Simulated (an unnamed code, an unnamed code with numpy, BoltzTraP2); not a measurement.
# MoS2: |S| of holes against n = N_ionised, fitted and tested on a withheld row

System: MoS2, 1 Mo and 2 S in the cell, space group R3m. Cell as run: a = 6.539, b = 6.539, c = 6.539 Å, angles 27.8, 27.8, 27.8°, 3 atoms. From the study “What limits the mobility in MoS2”.

Method: DFT PBEsol, scalar-relativistic, plane waves, PAW (unnamed code). Settings shared by all rows: cutoff 420 eV. The relaxation-time mobilities include in-scattering, computed again from the inputs after a first pass without it. Two models stand side by side: the polaron model dresses the carrier and counts polar modes alone, while the relaxation-time model keeps the bare mass and adds acoustic and impurity scattering, so their mobilities need not agree. Hellwarth's formula also reads low where kT is well under the phonon energy, by about 3kT/2ħω. These are closed-form models on parabolic, isotropic bands, good for trends.

Parabolic valleys; elastic rates added, polar scattering with in-scattering (Rode's ladder).

Computed values, one withheld:

```csv
n = N_ionised (cm⁻³),|S| of holes (μV/K)
1.000e15,1022
1.000e16,831
1.000e17,652
1.000e18,?
1.000e19,315
1.000e20,135
```

**Question.** Choose a law, fit it, and give the withheld |S| of holes (n = N_ionised = 1.000e18 cm⁻³).

**Law.** For a non-degenerate semiconductor the Seebeck coefficient moves by (k/e) ln 10 = 198 μV/K for each decade of carriers, a straight line in log10 n. Only rows with |S| over 200 μV/K (a picked bound, near the onset of degeneracy) and past any maximum of |S| are used. In symbols, S = c0 + c1 log10 n, with |S| of holes in μV/K.

**Fit.** Least squares on 4 rows: the means are 16.75 for log10 n and 705 for the value; the sums about the means are Sxx = 8.75 and Sxy = -1540. So c1 = Sxy/Sxx = -176 and c0 = 705 − c1 × 16.75 = 3653.

```
n = N_ionised (cm⁻³)  log10 n  computed     fit  computed − fit
            1.000e15       15      1022  1013.0             9.0
            1.000e16       16       831   837.0            -6.0
            1.000e17       17       652   661.0            -9.0
            1.000e19       19       315   309.0             6.0
```

The slope is -176 μV/K a decade, 89 % of the non-degenerate 198.

**Prediction.** At n = N_ionised = 1.000e18 cm⁻³, log10 n = 18, so the law predicts 485.0 μV/K. The computed value is 488 μV/K, 3.0 above the prediction (0.6 % of it). The row lies between fitted rows, so this is an interpolation. The miss is smaller than the rms residual of the fit, 7.6.

Measured cost of this study's runs, whether or not they are used above (PBEsol, MoS2, 3 atoms), all on 2 threads of Intel Xeon Platinum 8375C at 2.90GHz (Ice Lake), shared host:

| program | run | k-mesh | cutoff | dense mesh | runs | wall time |
| --- | --- | --- | --- | --- | --- | --- |
| unnamed code | SCF | 6×6×6 | 420 eV | – | 1 | 3 s |
| unnamed code | cell relaxation | 12×12×12 | 420 eV | – | 2 | 17 to 62 s each |
| unnamed code | SCF | 12×12×12 | 420 eV | – | 1 | 6 s |
| unnamed code | SCF, dense-mesh levels and bands, from a saved state | 12×12×12 | 420 eV | 18×18×18 | 1 | 27 s |
| unnamed code | SCF and states at listed k-points, from a saved state | 12×12×12 | 420 eV | – | 3 | 12 to 14 s each |
| BoltzTraP2 | BoltzTraP2 interpolation and integration | – | – | 18×18×18 | 1 | 8.1 s |
| unnamed code | relaxation of atoms and states at listed k-points | 9×9×9 | 420 eV | – | 6 | 14 to 47 s each |
| unnamed code | DFPT phonons | 12×12×12 | 420 eV | – | 1 | 6.2 min |

[Launcher and loader lines and one remark on files are left out of these logs.]

[Logs are printed without paths, hosts, clocks, repeated set-up lines and the standing remarks that a program may print on its own settings, such as how far it seeks lower states.]

[Hosts, paths, dates, database ids (printed as entryN), source tags and the programs' standing remarks are cut or masked in the printed files.]
